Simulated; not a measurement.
# Grüneisen parameters and expansion of Be2C (Fm-3m), part 2 of 4

Aim: how the vibrations of Be2C shift with volume, and the expansion that follows.

Measurements to reproduce:
- heat capacity C_P per formula unit 43.3 J/mol/K near room temperature (given in “High-Throughput Prediction of Finite-Temperature Properties using the Quasi-Harmonic Approximation”, 2016, arXiv:1603.06924)

DFT PBE, scalar-relativistic, plane waves, PAW.

So far. Step 2 (Probe on a coarse mesh): The start is under -0.23 GPa at this level and looks like an insulator or semiconductor on this mesh. Step 4 (Relaxing to small residual forces and stress): The residual pressure is -0.0036 GPa, small enough for phonons.

The database entry behind the starting cell differs from later determinations by our own check (0.1 to 0.3 % short, probably kX units), so it need not match the best structure at ambient conditions.

**5. Phonons, V/V0 1**

The same q-mesh and k-mesh are kept at every volume, so that much of their error can cancel in the differences.

File input.yaml:

```yaml
crystal:
  lattice:
    - [0.0, 2.1642401189, 2.1642401189]
    - [2.1642401189, 0.0, 2.1642401189]
    - [2.1642401189, 2.1642401189, 0.0]
  atoms:
    - { symbol: Be, position: [0.25, 0.25, 0.25] }
    - { symbol: Be, position: [0.75, 0.75, 0.75] }
    - { symbol: C, position: [0.0, 0.0, 0.0] }
kpoints:
  mp_grid: { grid: [12, 12, 12] }
hamiltonian:
  xc: pbe
scf:
  occupations: { method: fixed }
output:
  eigenvalues: true
phonons:
  method: dfpt
  dielectric: true
  rigid_motions: translations
  qmesh: [4, 4, 4]
  temperatures: { t_max: 1000, t_step: 50 }
  qpath:
    path:
      - [[0.0, 0.0, 0.0], [0.5, 0.0, 0.5], [0.625, 0.25, 0.625]]
      - [[0.375, 0.375, 0.75], [0.0, 0.0, 0.0], [0.5, 0.5, 0.5], [0.5, 0.25, 0.75], [0.5, 0.0, 0.5]]
    npoints: 10
```

The run is started by

```console
$ dft run input.yaml --threads 4 --pin off --max-ram 8192MiB --backend cpu --events-out ev --progress --plain --runs-dir out
```

Numbers of over 12 decimals in the logs are rounded to 6 here.

The program printed:

```text
Warning: phonons: the dynamical matrix that this run interpolates holds no multipole term above the dipole-dipole one, and a site of this crystal is no centre of inversion, so its interpolated transverse optical and acoustic branches and sound speeds can stay off near Gamma, and the density of states and the thermodynamics with them. What a run solves at a wave vector of phonons.qpoints, Gamma apart, where the deck admits one, is free of this, and under fd what a larger phonons.supercell samples
[...]
Crystal: 3 atoms, lattice volume = 20.274 Å³
Basis set: ecut = 420 eV, 411 PW (Γ), exchange–correlation on 48×48×48 points (8 copies of the dense FFT grid, shifted against one another)
Bands: 8, of which v1, the nominal top of the filled ones, is band 4 counted from 1 (3 counted from 0)
Symmetry: 48 space group operations
k-points: 280 of 1728 (irreducible under 4 space group operations, time reversal used)
[...]
SCF iter   1: F=—  HF=-437.172174 eV  |F-HF|=—  |Δ(HF+E_count)|=         —  Δρ=6.54e-4  dr2=1.84e-5  ethr=1.77e-3  ⟨swp⟩=4.5  Hψ=15036  notcnv=0  defer=262
[...]
SCF iter   7: F=-437.172409 eV  HF=-437.172409 eV  |F-HF|=4.26e-12  |Δ(HF+E_count)|=  1.52e-10  Δρ=1.76e-7  dr2=6.28e-12  ethr=1.25e-12  ⟨swp⟩=6.2  Hψ=10462  notcnv=0
SCF 1 converged in 7 iterations: F = -437.172409 eV  dr2 = 6.28e-12
[...]
NSCF: frozen V_eff on 1 k-points
DFPT response loops at Γ: preconditioner auto → none (the input reference at scf.mixing.eps_inf says where Resta's filter doesn't serve); β = 0.50; Broyden in place of MSR1
── the response to a field inside a basis, on 12×12×12 k-points: an SCF that follows is theirs, and a resumed run solves both again ──
Bands: 5, of which v1, the nominal top of the filled ones, is band 4 counted from 1 (3 counted from 0)
k-points: 182 of 1728 (irreducible under 12 space group operations)
[...]
Eigensolver: Dense (182 Hₖ)
SCF iter   1: F=—  HF=-437.173521 eV  |F-HF|=—  |Δ(HF+E_count)|=         —  Δρ=3.55e-4  dr2=3.99e-6  ethr=1.00e-1
[...]
SCF iter   4: F=-437.173527 eV  HF=-437.173527 eV  |F-HF|=4.04e-10  |Δ(HF+E_count)|=   6.59e-8  Δρ=3.42e-6  dr2=7.85e-10  ethr=2.07e-9
SCF 1 converged in 4 iterations: F = -437.173527 eV  dr2 = 7.85e-10
[...]
DFPT response loops at q = (0, 0, -0.5) (fractional): preconditioner auto → Resta (q_TF=auto, 2.337 Å⁻¹)  ε∞=7.2 (no band partly filled); β = 1.00, the filter's whole step (`scf.mixing.beta` (0.50) is not read by the response loops at its default; to damp them type it under 1.00, their step now; it binds the ground state too); Broyden in place of MSR1
[...]
SCF converged after 7 iterations
Free energy (F): -437.172409 eV
[...]
Internal energy: -437.172409 eV  (E = F + TS)
E sigma→0 (E₀):  -437.172409 eV
Fermi energy:    9.590881 eV
[...]
--- Band table (eV; the first three rows and the last of 280) ---
[...]
--- Phonons (Γ-DFPT): 2 representative perturbations + reference, on 280 of 1728 k-points (Σ response iterations 6) ---
  k mesh reduced under 4 symmetry operations, with k and −k counted as one. Each operation leaves every solved perturbation unchanged. A smaller set is not considered because the run solves the response to a homogeneous field
  ASR residual: 1.417e-4 → 0.000e0 eV/Å²; symmetrization residual: 7.969e-8 eV/Å²
  ASR residual per site (eV/Å²): 4.37e-6 4.37e-6 1.42e-4
  Γ frequencies (cm⁻¹): 0.00 0.00 0.00 634.29 634.29 634.29 695.70 695.70 695.70
  ε∞ (high-frequency dielectric tensor):
        6.978861     0.000000    -0.000000
        0.000000     6.978861    -0.000000
       -0.000000    -0.000000     6.978861
  ε⁰ (static dielectric tensor: ions relaxed, cell fixed):
       14.922107     0.000000     0.000000
        0.000000    14.922107    -0.000000
        0.000000    -0.000000    14.922107
  ε⁰ − ε∞ (ionic part):
        7.943247     0.000000     0.000000
        0.000000     7.943247    -0.000000
        0.000000    -0.000000     7.943247
  softest optical mode at Γ: 634.29 cm⁻¹; the repairs (sum rule, projections) moved no ω² at Γ by more than (1.80 cm⁻¹)²
  Born effective charges Z* (e; rows j = field, columns β = displacement):
    site 0:
         1.54036    0.00000    0.00000
        -0.00000    1.54036   -0.00000
         0.00000   -0.00000    1.54036
    site 1:
         1.54036   -0.00000    0.00000
         0.00000    1.54036    0.00000
        -0.00000   -0.00000    1.54036
    site 2:
        -3.08072   -0.00000   -0.00000
         0.00000   -3.08072    0.00000
        -0.00000    0.00000   -3.08072
  Z* charge neutrality: 1.032e-3 e pre-enforcement
  solved inside a basis spanned on kpoints, on 12×12×12 k-points, its susceptibility summed on 16×16×16: ε∞ is read to err by 2.0e-2, Z* by 1.1e-2 e (field_mesh: kpoints solves on kpoints); Z* is corrected for what the basis lacks
  optical modes at Γ without the LO–TO term, one row a degenerate level:
      ω (cm⁻¹)  modes    IR ((D/Å)²/amu)
        634.29      3            91.1344
        695.70      3             0.0000
  optical modes at Γ + LO–TO along q̂ = [1.0000, 0.0000, 0.0000]:
      ω (cm⁻¹)  modes    IR ((D/Å)²/amu)
        634.29      2            60.7563
        695.70      3             0.0000
        927.49      1            30.3781
  optical modes at Γ + LO–TO along q̂ = [0.0000, 1.0000, 0.0000]:
      ω (cm⁻¹)  modes    IR ((D/Å)²/amu)
        634.29      2            60.7563
        695.70      3             0.0000
        927.49      1            30.3781
  optical modes at Γ + LO–TO along q̂ = [0.0000, 0.0000, 1.0000]:
      ω (cm⁻¹)  modes    IR ((D/Å)²/amu)
        634.29      2            60.7563
        695.70      3             0.0000
        927.49      1            30.3781
--- Phonons (arbitrary-q DFPT): 8 irreducible q on the 4×4×4 mesh ---
  q = [0.0000, 0.0000, 0.0000] (star 1, of the zone-centre solve; hermiticity 1.39e-8, symmetrization 4.89e-10): -0.00 -0.00 -0.00 634.29 634.29 634.29 695.70 695.70 695.70
  q = [0.0000, 0.0000, 0.2500] (star 8, 2 solved perturbations on 936 of 1728 k-point pairs; hermiticity 1.22e-8, symmetrization 6.64e-15): 295.78 295.78 431.74 641.26 641.26 658.12 658.12 695.88 912.29
[...]
q = [0.0000, 0.2500, 0.2500] (star 6, 4 solved perturbations in 1608 linear systems a pass and spin channel, the states on 510 of 1728 k-point pairs; hermiticity 7.60e-9, symmetrization 4.24e-15): 289.27 289.27 535.04 574.11 637.71 637.71 700.39 700.39 950.03
[...]
sum rule: each row above includes the acoustic sum rule's correction from the zone centre's row sums; it moved no ω² by more than (1.79 cm⁻¹)²
  mesh force constants: q→R imaginary residual 3.96e-18; ASR residual 1.417e-4 → 0.000e0 eV/Å²; symmetrization residual 8.882e-15 eV/Å²
  interpolated dispersion: 63 rows × 9 modes
  density of states and harmonic sums: on the 28×28×28 q-mesh, interpolated from the force constants of a 4×4×4 supercell (with the dipole–dipole term)
  largest difference from the sums on the solved wave vectors: F 6.67e-3 eV, S 1.08e-5 and C_V 3.93e-6 eV/K
  zero-point energy: 0.341825 eV/cell   skipped modes (ω ≤ 0): 3   left out of the sums: 1.52e-5 of the cell's modes: C_V's classical limit lies that fraction below 3 k_B per atom; for a crystal, a wire or a layer, F and S can be off by more, and a phonons.interpolated_qmesh denser along its periods is the remedy for the sampling
```

It took 61 s on 4 threads of Arm Neoverse V1, shared host; peak memory 1.1 GiB; 3.9 min of CPU time.

Numbers from this step:

```yaml
lowest_frequency_on_the_path: 0 cm⁻¹
zero_point_energy: 0.3418 eV/cell
point_group: m-3m
highest_frequency: 960.7 cm⁻¹
debye_temperature_from_the_second_moment: 1177 K
```

LO-TO term included. Phonon branches along the path, in cm⁻¹:

| point | branch 1 | branch 2 | branch 3 | branch 4 | branch 5 | branch 6 | branch 7 | branch 8 | branch 9 |
| --- | --- | --- | --- | --- | --- | --- | --- | --- | --- |
| Γ | 0 | 0 | 0 | 634 | 634 | 696 | 696 | 696 | 928 |
| halfway | 289 | 289 | 535 | 574 | 638 | 638 | 700 | 700 | 950 |
| X | 399 | 399 | 416 | 604 | 604 | 723 | 723 | 772 | 956 |
| halfway | 402 | 411 | 433 | 597 | 638 | 717 | 720 | 767 | 933 |
| U | 403 | 444 | 483 | 574 | 692 | 711 | 713 | 750 | 881 |
| jump to K | 403 | 444 | 483 | 574 | 692 | 711 | 713 | 750 | 881 |
| halfway | 315 | 389 | 494 | 590 | 641 | 666 | 671 | 714 | 899 |
| Γ | 0 | 0 | 0 | 634 | 634 | 696 | 696 | 696 | 928 |
| halfway | 296 | 296 | 432 | 641 | 641 | 658 | 658 | 696 | 912 |
| L | 419 | 419 | 601 | 601 | 622 | 662 | 662 | 790 | 797 |
| halfway | 431 | 446 | 538 | 597 | 641 | 646 | 735 | 775 | 828 |
| W | 382 | 438 | 575 | 575 | 647 | 720 | 720 | 800 | 823 |
| halfway | 388 | 430 | 458 | 627 | 627 | 698 | 739 | 761 | 911 |
| X | 399 | 399 | 416 | 604 | 604 | 723 | 723 | 772 | 956 |

The phonon branches as a text plot (rows in cm⁻¹):

```
    941 |***************            *******                   ***
    901 |               ***    *****       ****              *
    861 |                  ****                *            *
    821 |                                       *  *********
    780 |            ****                        ***********  ***
    740 |         *****  *******               **     **** ******
    700 |************  ******** ***************     **   *******
    660 |  **    *      *  **  ******     ******************
    620 |***************     *** **********  ******  *      *****
    580 |      *       ****  ** *              *  **********
    540 |      **          *****              *     *****  *
    500 |        *        ***** *            *              **
    460 |    **   **    ****   *                    *****
    420 |           *******      *          *   *****************
    380 |         *****    **** *             **         ********
    340 |   *   **             * ***       * *
    300 |      *                *           *
    260 |    **                  ***      **
    220 |  *                      ***
    180 |   *                       *    **
    140 |  *                        *    *
    100 | *                          *  *
     60 | *                          *  *
     20 |*                            **
         Γ           X  U|K            Γ         L        W     X
```

The phonon density of states has structure finer than the step of the table below, so its rows give means over 50 cm⁻¹, whole bins alone (the curve runs from 5 to 965 cm⁻¹). Peaks (cm⁻¹: height): 395.0: 0.0225, 445.0: 0.0202, 535.0: 0.0150, 635.0: 0.0453, 705.0: 0.0372, 845.0: 0.0098.

Tetrahedra on 28 28 28, mean over bins of 10 cm⁻¹. Phonon density of states against wavenumber; means over each step:

| wavenumber (cm⁻¹) | phonon density of states (1/cm⁻¹/cell) |
| --- | --- |
| 50 | 4.5e-5 |
| 100 | 2.0e-4 |
| 150 | 4.8e-4 |
| 200 | 9.4e-4 |
| 250 | 0.00171 |
| 300 | 0.00311 |
| 350 | 0.00616 |
| 400 | 0.0162 |
| 450 | 0.0150 |
| 500 | 0.00776 |
| 550 | 0.0105 |
| 600 | 0.0180 |
| 650 | 0.0331 |
| 700 | 0.0300 |
| 750 | 0.0154 |
| 800 | 0.00218 |
| 850 | 0.00771 |
| 900 | 0.00843 |

Harmonic. Thermo, by row:

| T (K) | F_vib (meV/atom) | S (J/mol-atom/K) | C_V (J/mol-atom/K) |
| --- | --- | --- | --- |
| 0 | 113.9 | 0 | 0 |
| 50 | 113.9 | 0.021 | 0.072 |
| 100 | 113.9 | 0.274 | 1.024 |
| 150 | 113.5 | 1.128 | 3.591 |
| 200 | 112.6 | 2.616 | 6.951 |
| 250 | 110.8 | 4.522 | 10.19 |
| 300 | 107.9 | 6.63 | 12.92 |
| 350 | 103.9 | 8.792 | 15.11 |
| 400 | 98.77 | 10.93 | 16.82 |
| 450 | 92.57 | 12.99 | 18.17 |
| 500 | 85.33 | 14.96 | 19.23 |
| 550 | 77.09 | 16.83 | 20.07 |
| 600 | 67.9 | 18.61 | 20.75 |
| 650 | 57.81 | 20.29 | 21.3 |
| 700 | 46.88 | 21.89 | 21.75 |
| 750 | 35.14 | 23.4 | 22.13 |
| 800 | 22.64 | 24.84 | 22.45 |
| 850 | 9.41 | 26.21 | 22.71 |
| 900 | -4.52 | 27.52 | 22.94 |
| 950 | -19.1 | 28.76 | 23.13 |
| 1000 | -34.31 | 29.95 | 23.3 |

The modes has structure finer than the step of the table below, so its rows give means over 25 cm⁻¹, whole bins alone (the curve runs from -10 to 1000 cm⁻¹). Peaks (cm⁻¹: height): Be 396.3: 0.0181, 440.8: 0.0153, 536.0: 0.0100, 637.6: 0.0175, 701.1: 0.0253, 847.1: 0.00686; C 637.6: 0.0212, 917.0: 0.00388.

Phonopy on the run's constants, 21x21x21 mesh, Gaussian sigma 7.2 cm⁻¹. Modes against wavenumber; means over each step; values in 1/cm⁻¹/cell:

| wavenumber (cm⁻¹) | Be | C |
| --- | --- | --- |
| 25 | 0 | 0 |
| 50 | 3.4e-5 | 2.4e-5 |
| 75 | 5.9e-5 | 3.8e-5 |
| 100 | 1.4e-4 | 8.8e-5 |
| 125 | 1.9e-4 | 1.2e-4 |
| 150 | 2.8e-4 | 1.8e-4 |
| 175 | 4.8e-4 | 2.9e-4 |
| 200 | 5.0e-4 | 2.9e-4 |
| 225 | 9.0e-4 | 5.1e-4 |
| 250 | 0.00108 | 5.7e-4 |
| 275 | 0.00146 | 7.2e-4 |
| 300 | 0.00224 | 0.00102 |
| 325 | 0.00294 | 0.00113 |
| 350 | 0.00462 | 0.00157 |
| 375 | 0.00934 | 0.00179 |
| 400 | 0.0156 | 0.00224 |
| 425 | 0.0126 | 0.00275 |
| 450 | 0.0137 | 0.00256 |
| 475 | 0.00784 | 0.00163 |
| 500 | 0.00620 | 0.00103 |
| 525 | 0.00855 | 0.00187 |
| 550 | 0.00825 | 0.00222 |
| 575 | 0.00915 | 0.00332 |
| 600 | 0.0111 | 0.00667 |
| 625 | 0.0134 | 0.0145 |
| 650 | 0.0154 | 0.0177 |
| 675 | 0.0170 | 0.0129 |
| 700 | 0.0227 | 0.0100 |
| 725 | 0.0142 | 0.00829 |
| 750 | 0.00763 | 0.00751 |
| 775 | 0.00428 | 0.00362 |
| 800 | 0.00112 | 3.4e-4 |
| 825 | 0.00323 | 8.6e-4 |
| 850 | 0.00629 | 0.00203 |
| 875 | 0.00522 | 0.00240 |
| 900 | 0.00520 | 0.00311 |
| 925 | 0.00478 | 0.00318 |
| 950 | 0.00218 | 8.2e-4 |
| 975 | 1.5e-4 | 3.9e-5 |

Born charge (rows field, columns displacement) (e), principal values of the symmetric part by kind of site:

| atom | atoms with these values | low | middle | high | mean |
| --- | --- | --- | --- | --- | --- |
| Be1 | 2 | 1.54 | 1.54 | 1.54 | 1.54 |
| C3 | 1 | -3.08 | -3.08 | -3.08 | -3.08 |

In full for Be1:

```
1.54 0.00 0.00
0.00 1.54 0.00
0.00 0.00 1.54
```

ε∞:

```
6.98 0.00 0.00
0.00 6.98 0.00
0.00 0.00 6.98
```

No LO-TO term. The modes at Γ (shares of kinetic energy by element, %):

| mode | frequency (cm⁻¹) | symmetry | Be % | C % |
| --- | --- | --- | --- | --- |
| 1 | 0.0 | T1u | 60 | 40 |
| 2 | 0.0 | T1u | 60 | 40 |
| 3 | 0.0 | T1u | 60 | 40 |
| 4 | 634.3 | T1u | 40 | 60 |
| 5 | 634.3 | T1u | 40 | 60 |
| 6 | 634.3 | T1u | 40 | 60 |
| 7 | 695.7 | T2g | 100 | 0 |
| 8 | 695.7 | T2g | 100 | 0 |
| 9 | 695.7 | T2g | 100 | 0 |

Displacements in mode 5 (634.3 cm⁻¹), the largest set to 1:
```
Be1  0.33 -0.12 -0.67
Be2  0.33 -0.12 -0.67
C3  -0.49  0.18  1.00
```

Displacements in mode 7 (695.7 cm⁻¹), the largest set to 1:
```
Be1 -0.13 -0.07 -1.00
Be2  0.13  0.07  1.00
C3   0.00  0.00  0.00
```

No mode is imaginary beyond numerical noise at the solved wavevectors.

**6. A cell at another volume, V/V0 1.015**

Symmetry fixes every atom, so a single point at the scaled cell gives the energy and pressure of this member.

input.yaml, the sections that differ from step 5:

```yaml
crystal:
  lattice:
    - [0.0, 2.1750076599, 2.1750076599]
    - [2.1750076599, 0.0, 2.1750076599]
    - [2.1750076599, 2.1750076599, 0.0]
  atoms:
    - { symbol: Be, position: [0.25, 0.25, 0.25] }
    - { symbol: Be, position: [0.75, 0.75, 0.75] }
    - { symbol: C, position: [0.0, 0.0, 0.0] }
output:
  forces: true
  stress: true
  eigenvalues: true
# kpoints, hamiltonian, scf: as in step 5
# phonons: removed
```

The program printed:

```text
[...]
Crystal: 3 atoms, lattice volume = 20.578 Å³
Basis set: ecut = 420 eV, 411 PW (Γ), exchange–correlation on 48×48×48 points (8 copies of the dense FFT grid, shifted against one another)
Bands: 8, of which v1, the nominal top of the filled ones, is band 4 counted from 1 (3 counted from 0)
Symmetry: 48 space group operations
[...]
k-points: 72 of 1728
[...]
SCF iter   1: F=—  HF=-437.169408 eV  |F-HF|=—  |Δ(HF+E_count)|=         —  Δρ=6.60e-4  dr2=2.49e-5  ethr=1.77e-3  ⟨swp⟩=4.4  Hψ=3850  notcnv=0  defer=79
[...]
SCF iter   6: F=-437.169585 eV  HF=-437.169585 eV  |F-HF|=2.96e-11  |Δ(HF+E_count)|=  6.60e-11  Δρ=4.89e-7  dr2=4.78e-11  ethr=2.88e-11  ⟨swp⟩=3.9  Hψ=2891  notcnv=0
SCF 1 converged in 6 iterations: F = -437.169585 eV  dr2 = 4.78e-11
[...]
SCF converged after 6 iterations
Free energy (F): -437.169585 eV
[...]
Internal energy: -437.169585 eV  (E = F + TS)
E sigma→0 (E₀):  -437.169585 eV
Fermi energy:    9.419990 eV
[...]
--- Stress (GPa, compression-positive) ---
       -2.929924       0.000000       0.000000
       -0.000000      -2.929924       0.000000
       -0.000000      -0.000000      -2.929924
  P = ⅓ Tr σ = -2.9299 GPa (-29.299 kbar)
--- Band table (eV; the first three rows and the last of 72) ---
[...]
```

The job ended after 0.94 s (4 threads; peak memory 0.27 GiB).

This step gave:

```yaml
pressure: -2.930 GPa
gap_on_the_k_mesh: 1.164 eV
volume_per_atom: 6.859 Å³
```

At this level the gap is 1.16 eV on the k-mesh of the self-consistent run, which can miss the band edges.

[end of part 2 of 4]

[Logs are printed without paths, hosts, clocks, repeated set-up lines and the standing remarks that a program may print on its own settings, such as how far it seeks lower states.]

[Hosts, paths, dates, database ids (printed as entryN), source tags and the programs' standing remarks are cut or masked in the printed files.]

[A step with changed settings may run another functional than the one named; its input shows which.]

[Of the runs on displaced cells, only some may be shown.]
